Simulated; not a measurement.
**Te2Mo (2H monolayer): band gap by G0W0 on PBE**

Aim: the quasiparticle gap of Te2Mo (2H monolayer), starting from PBE.

Main program and level: unnamed code; PBE, then G0W0 on it, plane waves, PAW.

**Experimental background.**

- Gap 1.352 ± 0.003 eV: free-particle direct gap at K; magneto-absorption of Rydberg excitons; 4 K; monolayer (exfoliated monolayer encapsulated in hBN; kappa assumed 4.4) (“Revealing exciton masses and dielectric properties of monolayer semiconductors with high magnetic fields”, 2019, pmc:6744484).

- Gap 1.175 eV: optical gap, A:1s exciton energy at zero field; optical transmission; 4 K; monolayer (exfoliated monolayer encapsulated in hBN) (“Revealing exciton masses and dielectric properties of monolayer semiconductors with high magnetic fields”, 2019, pmc:6744484).

- Gap 1.9 eV: quasiparticle gap from dI/dV spectrum; scanning tunneling spectroscopy; 9 K; monolayer (MBE-grown monolayer on HOPG, 1H domain) on HOPG (“Electronic Janus lattice and kagome-like bands in coloring-triangular MoTe2 monolayers”, 2023, pmc:10562484).

- Gap 1.1 eV: direct optical gap (A exciton) from PL; photoluminescence; 300 K; monolayer (exfoliated monolayer on 90 nm SiO2/Si) on SiO2/Si (“Direct versus indirect band gap emission and exciton-exciton annihilation in atomically thin molybdenum ditelluride (MoTe2)”, 2016, arxiv:1602.03071).

This is a report of a sequence of runs, with most program output left out.

## 1. The structure

The cell holds 3 atoms: 1 Mo and 2 Te. Cell: a = 3.961 Å, b = 3.961 Å, c = 34.900 Å, α = 90.0°, β = 90.0°, γ = 120.0°. Vacuum lies along c.

The start is a generated structure, not a measured one. Spin-orbit coupling is left out unless a step names it. The default PAW set here is soft_2. Its files were made with PBE. The Coulomb interaction is cut off across the vacuum.

## 2. Relaxing the structure

Gaps follow bond lengths, so the structure is brought to rest first.

This step: DFT, PBE, plane waves, PAW.

The input, input.yaml:

```yaml
crystal:
  lattice:
    - [3.96064994, 0.0, 0.0]
    - [-1.98032497, 3.4300234635, 0.0]
    - [0.0, 0.0, 34.9]
  atoms:
    - { symbol: Mo, position: [0.3333333333, 0.6666666667, 0.5] }
    - { symbol: Te, position: [0.6666666667, 0.3333333333, 0.5554024539] }
    - { symbol: Te, position: [0.6666666667, 0.3333333333, 0.4445975461] }
  periodic: [true, true, false]
kpoints:
  mp_grid: { grid: [6, 6, 1] }
hamiltonian:
  xc: pbe
scf:
  occupations: { method: fermi_dirac, width: 0.02 }
relax:
  f_tol: 0.01
  max_steps: 100
  cell: {}
```

Command:

```
$ dft run input.yaml --threads 3 --pin off --max-ram 92160MiB --backend cuda --events-out ev --progress --plain --runs-dir out --devices 1 --max-vram 13GiB
```

Run time: 17 s. Hardware: 1 × NVIDIA H100 80GB HBM3 (shared by 6 runs) with 3 threads of AMD EPYC 7R13 (Zen 3), shared host; peak memory 1.1 GiB.

Relaxation path:

```csv
step,energy less that of the first step (eV),largest force component (eV/Å),volume (Å³)
1,0.0000,2.2322,474.12
2,-0.7611,0.5152,461.89
3,-1.2039,0.6038,417.70
4,-1.3596,0.0335,375.34
5,-1.3646,0.0357,382.99
6,-1.3648,0.0044,381.98
7*,-1.3626,0.0051,381.98
```

Relaxation steps marked * repeat the geometry before them on a plane-wave basis chosen anew for their cell, so energy and pressure can jump there.

The run keeps the 12 symmetry operations that it works with, so distortions that break them were not tested.

```csv
cell as run,before,after,change
a (Å),3.961,3.555,-10.2 %
b (Å),3.961,3.555,-10.2 %
```

The atoms that moved most (Å, along periodic axes as changes of fractional coordinates times the final cell, across vacuum about the mean position):

```csv
atom,dx,dy,dz,length
Te3,0.000,0.000,0.126,0.126
Te2,0.000,0.000,-0.126,0.126
```

The relaxed structure:

```xyz
3
Lattice="3.5550 0.0000 0.0000 -1.7775 3.0787 0.0000 0.0000 0.0000 34.9000" Properties=species:S:1:pos:R:3
Mo    0.0000    2.0525   17.4500
Te    1.7775    1.0262   19.2578
Te    1.7775    1.0262   15.6422
```

## 3. Bands along the symmetry lines

Levels along a band path, at the cheap level, show where the edges lie and whether the meshes to come will hold them.

The cell differs from the one that the last finished run ended in (c 34.900 → 30.400 Å).

The input, input.yaml:

```yaml
crystal:
  lattice:
    - [3.5550178363, 0.0, 0.0]
    - [-1.7775089182, 3.0787357571, 0.0]
    - [0.0, 0.0, 30.4]
  atoms:
    - { symbol: Mo, position: [0.3333333333, 0.6666666667, 0.5] }
    - { symbol: Te, position: [0.6666666667, 0.3333333333, 0.5594686411] }
    - { symbol: Te, position: [0.6666666667, 0.3333333333, 0.4405313589] }
  periodic: [true, true, false]
kpoints:
  mp_grid: { grid: [6, 6, 1] }
  band_path:
    path:
      - [0, 0, 0]
      - [0.5, 0, 0]
      - [0.3333333333333, 0.3333333333333, 0]
      - [0, 0, 0]
    npoints: 10
hamiltonian:
  xc: pbe
scf:
  occupations: { method: fermi_dirac, width: 0.02 }
  n_extra_bands: 5
output:
  eigenvalues: true
  forces: true
  stress: true
  write_density: true
  write_potential: true
  elf: true
  volumetric_format: npy
```

Elapsed: 11 s, on 1 × NVIDIA H100 80GB HBM3 (shared by 6 runs) with 3 threads; peak memory 1 GiB; 9.2 s of CPU time.

This step gave:

```yaml
filled_bands: 23
gap: 1.076 eV
valence_top_at: K
conduction_bottom_at: K
least_direct_gap: 1.076 eV
cell_height: 30.40 Å
thickness_between_outer_atoms: 3.616 Å
ionisation_potential_top_face: 4.869 eV
electron_affinity_top_face: 3.793 eV
```

The gap is direct, at (0.333, 0.333, 0.000).

Electronic bands along the path, in eV, zero at the top of the highest nominally filled band:

```csv
point,band 20,band 21,band 22,band 23,band 24,band 25,band 26,band 27
Γ,-1.64,-0.87,-0.87,-0.45,3.04,3.04,3.31,3.31
halfway,-1.67,-1.15,-1.03,-0.77,1.50,2.13,2.20,3.46
M,-2.27,-1.62,-0.73,-0.32,1.39,1.72,3.26,3.63
halfway,-2.65,-2.09,-1.61,-0.19,1.36,1.99,2.42,3.63
K,-2.91,-2.91,-1.72,0.00,1.08,1.88,2.50,4.00
halfway,-2.44,-1.47,-0.82,-0.57,1.31,1.81,1.95,3.41
Γ,-1.64,-0.87,-0.87,-0.45,3.04,3.04,3.31,3.31
```

Electrostatic potential energy in the ca plane at fractional y = 0.333, with atoms of Te within 0.2 Å of it. With pseudopotentials it is smooth inside the atoms' cores, unlike the true potential.

Ten even steps from '0' (-22 eV) to '9' (5 eV), each cell a mean:
```
88888888888888877510014666641001577888888888
88888888888888876227721566512772167888888888
88888888888888875069970467507997057888888888
88888888888888876059960567505995067888888888
88888888888888876302203666630220367888888888
88888888888888887642245555554224678888888888
88888888888888887776666433466667778888888888
88888888888888887777776422467777778888888888
88888888888888887765566544566556778888888888
```
Columns run along c (16.0 Å, from fractional 0.21 to 0.73 of the cell; values clipped at the 3rd and 97th percentile), rows up along a (3.6 Å). Atoms in or near the plane, at fractional coordinates: Te at (0.56, 0.67), Te at (0.44, 0.67).

ELF in the ca plane at fractional y = 0.333, with atoms of Te within 0.2 Å of it. It is the smooth field of the valence electrons, not physical close to the nuclei.

Ten even steps from '0' (0.00) to '9' (0.85), each cell a mean:
```
00000000000002478875566422466556887420000000
00000000000024799752135532553125799752000000
00000000000136899720014422441002799863100000
00000000000125899730025532552003799852100000
00000000000013689864356522565446898631000000
00000000000001247776666322366667775210000000
00000000000000001234442122124443210000000000
00000000000000000112331122113321100000000000
00000000000000124566664222246666542100000000
```
Columns run along c (16.0 Å, from fractional 0.21 to 0.73 of the cell), rows up along a (3.6 Å). Atoms in or near the plane, at fractional coordinates: Te at (0.56, 0.67), Te at (0.44, 0.67).

## 4. G0W0 on the 9×9×1 mesh

Now the one-shot GW correction: screening in the RPA, then the self-energy of the levels asked for.

This step: G0W0 on PBE, plane waves, PAW.

input.yaml, the sections that differ from step 3:

```yaml
kpoints:
  mp_grid: { grid: [9, 9, 1] }
scf:
  occupations: { method: fixed }
  convergence: { dr2_threshold: 1.0e-10 }
gw:
  n_empty_bands: 871
  ecut_chi: 110.0
  qp_bands: [v2, c2]
  qp_kpoints: band_edges
  screening: { model: contour_deformation }
# crystal, hamiltonian: as in step 3
# output: removed
```

Run time: 2.2 min. Hardware: 1 × NVIDIA H100 80GB HBM3 (shared by 6 runs) with 3 threads; peak memory 4.3 GiB; 3.7 min of CPU time.

This step gave:

* bands summed: 894
* plane waves in the screening matrix: 777
* q-points in the mesh: 81
* G0W0 gap on the mesh: 1.604 eV
* k of the valence top: 0.3333, 0.3333, 0
* k of the conduction bottom: 0.3333, 0.3333, 0
* starting gap on the mesh: 1.078 eV
* Z at the valence top: 0.6845
* Z at the conduction bottom: 0.6783
* least direct G0W0 gap on the computed points: 1.604 eV

The gap on the mesh goes from 1.08 eV to 1.60 eV, a correction of +0.53 eV. Between the two edge states, bare exchange in place of the xc potential would open the gap by 4.30 eV, and correlation takes back 3.78 eV.

Limits: finite bands, cutoff and mesh; coarse mesh for a sheet; no spin-orbit coupling. v1 is the top filled band, c1 the lowest empty one. The levels before and after the correction (eV, zero at the valence-band top of each column):

```csv
,conduction bottom,valence top
Kohn-Sham,1.08,0.00
G0W0,1.60,0.00
```

```csv
,level,occupation,energy (eV)
Kohn-Sham,(0.333 0.333 0) v2,2,-1.723
Kohn-Sham,(0.333 0.333 0) v1,2,0.000
Kohn-Sham,(0.333 0.333 0) c1,0,1.078
Kohn-Sham,(0.333 0.333 0) c2,0,1.880
G0W0,(0.333 0.333 0) v2,2,-2.029
G0W0,(0.333 0.333 0) v1,2,0.000
G0W0,(0.333 0.333 0) c1,0,1.604
G0W0,(0.333 0.333 0) c2,0,2.378
```

The parts of the quasiparticle energy at the two band edges (eV; QP = start + Σx + Σc − Vxc):

```csv
run,edge,start,Σx,Σc,Vxc,Z,QP
G0W0,valence top,-4.87,-18.21,0.03,-18.11,0.68,-4.94
G0W0,conduction bottom,-3.79,-15.37,-3.75,-19.58,0.68,-3.34
```

## 5. What spin-orbit coupling does to the gap

The many-body steps leave out spin-orbit coupling, so its effect is taken from a two-component run, with twice the bands.

This step: DFT, PBE with spin-orbit coupling, plane waves, PAW.

input.yaml, the sections that differ from step 4:

```yaml
kpoints:
  mp_grid: { grid: [9, 9, 1] }
  band_path:
    path:
      - [0, 0, 0]
      - [0.5, 0, 0]
      - [0.3333333333333, 0.3333333333333, 0]
      - [0, 0, 0]
    npoints: 10
scf:
  occupations: { method: fermi_dirac, width: 0.02 }
  n_extra_bands: 10
magnetization:
  noncollinear: true
  spin_orbit: true
output:
  eigenvalues: true
  forces: true
  stress: true
# crystal, hamiltonian: as in step 4
# gw: removed
```

The job ended after 14 s (1 × NVIDIA H100 80GB HBM3 (shared by 6 runs) with 3 threads; peak memory 1.4 GiB; 20 s of CPU time).

This step gave:

| Property | Result |
| --- | --- |
| filled bands | 46 |
| gap | 0.9439 eV |
| valence top at | K |
| conduction bottom at | K |
| least direct gap | 0.9439 eV |
| cell height | 30.40 Å |
| thickness between outer atoms | 3.616 Å |
| ionisation potential (top face) | 4.737 eV |
| electron affinity (top face) | 3.793 eV |

The gap stands −0.13 eV against PBE.

With spin-orbit coupling the PBE gap goes from 1.076 eV to 0.944 eV, a change of −0.132 eV, read at the same corners and edge points and on the mesh. Added to the G0W0 gap, 1.604 eV, it gives 1.472 eV.

## 6. Outcome

| Quantity | Value |
| --- | --- |
| PBE gap | 1.08 eV, direct |
| G0W0 gap on the mesh | 1.60 eV, from k = (0.333, 0.333, 0.000) to k = (0.333, 0.333, 0.000) |
| with the spin-orbit change | 1.47 eV |
| GW settings | 9×9×1 mesh, 871 empty bands, screening to 110 eV |
| known limits | not at the basis limit; coarse mesh for a sheet |

In words: The correction moves the gap on the mesh from 1.08 eV to 1.60 eV (+0.53 eV): the valence edge shifts by −0.07 eV and the conduction edge by +0.45 eV on the run's own scale; in a sheet such absolute shifts are far from their band limit. Z is 0.68 and 0.68 at the edges. The GW step took 2.2 min, about 12 times the 11 s of the PBE step. Bands and cutoff are finite, so the gap is not at the basis limit. The miss can reach some tenths of an eV and take either sign; the mesh is an error of its own. Against experiment, by G0W0@PBE with the spin-orbit change: the direct gap of 1.47 eV lies +0.12 eV from the measured 1.352 ± 0.003 eV (electronic, 4 K, encapsulated, 2019); the direct gap of 1.47 eV lies +0.30 eV from the measured 1.175 eV (exciton, 4 K, encapsulated, 2019); the gap of 1.47 eV lies −0.43 eV from the measured 1.9 eV (electronic, 9 K, on HOPG, 2023); the direct gap of 1.47 eV lies +0.37 eV from the measured 1.1 eV (exciton, 300 K, on SiO2/Si, 2016). An exciton line or allowed optical edge lies below the quasiparticle gap by the binding energy; a forbidden edge can push the onset above it. The computed sheet is free-standing; a substrate or cover screens it further and lowers both gap and binding, while the exciton line moves little. The calculation has static nuclei and no excitons; a measured gap holds zero-point and thermal motion, which mostly lowers it. The mesh in the plane is coarse for a sheet; gap and any exciton binding can still move on denser ones.

[Paths, hosts, dates, memory and timing lines, banners, echoed tables and standing remarks are left out of the program output.]

[Logs are printed without paths, hosts, clocks, repeated set-up lines and the standing remarks that a program may print on its own settings, such as how far it seeks lower states.]

[Runs of the session that timed out or met a known fault of the program may be left out.]

[Cells called generated may have been cut or substituted from an entry of the Crystallography Open Database or the Materials Project.]

[Hosts, paths, dates, database ids (printed as entryN), source tags and the programs' standing remarks are cut or masked in the printed files.]
